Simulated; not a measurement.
# CaFe2As2: which magnetic order is lowest, part 2 of 2

Aim: find out whether CaFe2As2 carries moments, and which collinear order costs least.

Plane-wave spin-polarised DFT; first run at PBE; each input names its own settings.

So far, largest site moment (μB): step 2 (start 1: ferro ++) 2.37; step 3 (order 2, typed as antiferro +−) 2.02; step 4 (start 3: antiferro q=(1/2,1/2,0) +−+−) 2.03; step 5 (start 4: antiferro q=(1/2,0,1/2) +−+−) 2.22.

In doubt: couplings from runs with rigid moments are approximate, which bears on exchange couplings and what follows from them.

### 6. Order 5, typed as antiferro q=(0,1/2,1/2) +−+−

Level of this step: PBE; plane-wave spin-polarised DFT, collinear, default PAW files, self-consistent single point.

A self-consistent run from these starting moments shows which magnetic state they lead to.

This order needs a doubled cell of 10 atoms.

This run holds the same structure in another cell (a 13.019 → 6.509 Å, b 6.508 → 13.016 Å, α 40.2 → 25.8°, β 25.8 → 40.1°).

The input, input.yaml:

```yaml
crystal:
  lattice:
    - [0.0, 2.7476037344, 5.9011939204]
    - [5.4880016712, 0.0, 11.8023878408]
    - [5.4880016712, 2.7476037344, 5.9011939204]
  atoms:
    - { symbol: Ca, position: [0.5, 0.0, 0.5] }
    - { symbol: Ca, position: [0.5, 0.5, 0.5] }
    - { symbol: Fe, position: [0.25, 0.0, 0.25], spin: 2.8 }
    - { symbol: Fe, position: [0.25, 0.5, 0.25], spin: -2.8 }
    - { symbol: Fe, position: [0.75, 0.0, 0.75], spin: 2.8 }
    - { symbol: Fe, position: [0.75, 0.5, 0.75], spin: -2.8 }
    - { symbol: As, position: [0.8762355, 0.3762355, 0.1237645] }
    - { symbol: As, position: [0.8762355, 0.8762355, 0.1237645] }
    - { symbol: As, position: [0.1237645, 0.6237645, 0.8762355] }
    - { symbol: As, position: [0.1237645, 0.1237645, 0.8762355] }
magnetization:
  spin_polarized: true
kpoints:
  mp_grid: { grid: [10, 5, 10] }
hamiltonian:
  xc: pbe
scf:
  occupations: { method: fermi_dirac, width: 0.1 }
checkpoint:
  write: ground.run
  compress: false
  write_wavefunctions: false
  write_every: 100000
```

Launch:

```console
> dft run input.yaml --threads 4 --pin off --max-ram 8192MiB --backend cpu --events-out ev --progress --plain --runs-dir out
```

Numbers of over 12 decimals in the logs are rounded to 6 here.

What it wrote:

```text
[...]
Crystal: 10 atoms, lattice volume = 177.966 Å³
Basis set: ecut = 420 eV, 3469 PW (Γ), FFT grids on a1−a3, −a1+a2−a3, a2−a3
Bands: 94, of which v1, the nominal top of the filled ones, is band 72 counted from 1 (71 counted from 0)
Symmetry: 8 space group operations
[...]
k-points: 93 of 500
[...]
Starting moments: Σ|m| = 11.2 μB on 4 of 10 sites
[...]
Free energy (F): -40985.216814 eV
[...]
Internal energy: -40985.046014 eV  (E = F + TS)
E sigma→0 (E₀):  -40985.131414 eV
Entropy (-TS):   -0.170800 eV (-17.080 meV/atom)
Fermi energy:    12.653460 eV
[...]
[key lines of the parts left out:]
SCF converged after 14 iterations
Magnetization: 0.0000 μB (72.0000 up, 72.0000 down)
```

Elapsed: 41 s, on 4 threads of Arm Neoverse V2, shared host; peak memory 2 GiB.

The run ends antiferromagnetic, with moments up to 2.22 μB, 32.6 meV an atom below the first run in free energy.

### 7. Order 6, typed as antiferro q=(0,1/2,1/2) +−−+

The cell is doubled to 10 atoms to hold this order.

Edit input.yaml of step 6 so:

```diff
@@ -10,4 +10,4 @@
     - { symbol: Fe, position: [0.25, 0.5, 0.25], spin: -2.8 }
-    - { symbol: Fe, position: [0.75, 0.0, 0.75], spin: 2.8 }
-    - { symbol: Fe, position: [0.75, 0.5, 0.75], spin: -2.8 }
+    - { symbol: Fe, position: [0.75, 0.0, 0.75], spin: -2.8 }
+    - { symbol: Fe, position: [0.75, 0.5, 0.75], spin: 2.8 }
     - { symbol: As, position: [0.8762355, 0.3762355, 0.1237645] }
```

What it wrote:

```text
[...]
Crystal: 10 atoms, lattice volume = 177.966 Å³
Basis set: ecut = 420 eV, 3469 PW (Γ), FFT grids on a1−a3, −a1+a2−a3, a2−a3
Bands: 94, of which v1, the nominal top of the filled ones, is band 72 counted from 1 (71 counted from 0)
Symmetry: 8 space group operations
[...]
k-points: 93 of 500
[...]
Starting moments: Σ|m| = 11.2 μB on 4 of 10 sites
[...]
Free energy (F): -40985.091802 eV
[...]
Internal energy: -40984.865019 eV  (E = F + TS)
E sigma→0 (E₀):  -40984.978411 eV
Entropy (-TS):   -0.226784 eV (-22.678 meV/atom)
Fermi energy:    12.643864 eV
[...]
[key lines of the parts left out:]
SCF converged after 13 iterations
Magnetization: 0.0000 μB (72.0000 up, 72.0000 down)
```

Wall time 39 s (4 threads); peak memory 2 GiB; 2.6 min of CPU time.

The run ends antiferromagnetic, with moments up to 2.17 μB, 20.1 meV an atom below the first run in free energy.

### 8. Ranking

Lowest of the starts tried; no proof of the ground state. Ranking, by row:

```csv
typed order,final state,order kept,energy over the lowest (meV an atom),energy (meV a magnetic atom),largest moment (μB),net moment (μB a cell),atoms
"antiferro q=(0,1/2,1/2) +-+-",antiferromagnetic,yes,0,0,2.221,0,10
"antiferro q=(1/2,0,1/2) +-+-",antiferromagnetic,yes,0.322,0.804,2.221,0,10
"antiferro q=(0,1/2,1/2) +--+",antiferromagnetic,yes,12.5,31.25,2.168,0,10
ferro ++,ferromagnetic,yes,32.58,81.44,2.368,4.88,5
antiferro +-,antiferromagnetic,yes,46.72,116.8,2.021,0,5
"antiferro q=(1/2,1/2,0) +-+-",antiferromagnetic,yes,50.8,127,2.029,0,10
```

### 9. Check by the couplings

Couplings from a run on the lowest state (rigid moments), the nearest shells, then any above a tenth of the largest J:

```csv
pair,distance (Å),mean J (meV),range within the shell (meV)
Fe–Fe,2.74,-0.128,28
Fe–Fe,3.88,-8.52,0
Fe–Fe,5.49,-3.51,3.4
Fe–Fe,5.90,-1.36,0
Fe–Fe,6.14,1.01,1.6
Fe–Fe,6.51,-0.131,1.3
Fe–Fe,7.06,0.489,1.5
Fe–Fe,7.77,0.359,0
```

With E = −Σ J e·e over ordered pairs, summed pair by pair out to 9.90 Å, the orders cost (meV a magnetic atom):

```csv
typed order,self-consistent,from the couplings
"antiferro q=(0,1/2,1/2) +-+-",0.0,0.0
"antiferro q=(1/2,0,1/2) +-+-",0.8,138.2
"antiferro q=(0,1/2,1/2) +--+",31.3,138.3
ferro ++,81.4,133.3
antiferro +-,116.8,149.4
"antiferro q=(1/2,1/2,0) +-+-",127.0,143.9
```

### 10. Results

- lowest state found: antiferromagnetic (typed antiferro q=(0,1/2,1/2) +−+−)
- largest site moment in that state: 2.22 μB
- net moment a cell in that state: 0 μB
- next state: antiferromagnetic, 0.804 meV a magnetic atom higher

What this shows: Of the runs that finished, the antiferromagnetic state from the start «antiferro q=(0,1/2,1/2) +−+−» lies lowest, with moments up to 2.22 μB, 0.80 meV a magnetic atom below the next, another antiferromagnetic state. The two lowest states lie so close that the mesh, the functional or spin–orbit coupling could swap them. The couplings rank the orders otherwise than the self-consistent runs; why was not tested.

**Limits.** Only free energies at a smearing of 0.1 eV are compared; with states at the Fermi level the differences shift at zero width. Only 6 distinct end states were reached, which is no proof of the ground state: further patterns and wavevectors are not in the ranking. Computed site moments are spin alone, inside a sphere; measured ones hold the orbital part as well. The cell is a computed entry of a database, at its computed volume; whether it is the phase that this substance takes at low temperature was not checked, so the results belong to this structure alone.

Computed beside measured:

| quantity | measured | PBE |
| --- | --- | --- |
| moment (Fe) (μB) | 0.8 | 2.22 (+177.6 %) |

Measured values from arxiv:0902.4492 (2009).

**Verdict.** The moment is off by +177.6 %. No cell relaxation is part of this session.

[Logs and program files are shortened in this print: banners, set-up blocks, solver, clock and traceback lines can be left out without a mark of their own.]

[Logs are printed without paths, hosts, clocks, repeated set-up lines and the standing remarks that a program may print on its own settings, such as how far it seeks lower states.]

[Hosts, paths, dates, database ids (printed as entryN), source tags and the programs' standing remarks are cut or masked in the printed files.]

[Where a cell is said to come from a database of computed structures, the database is the Materials Project.]
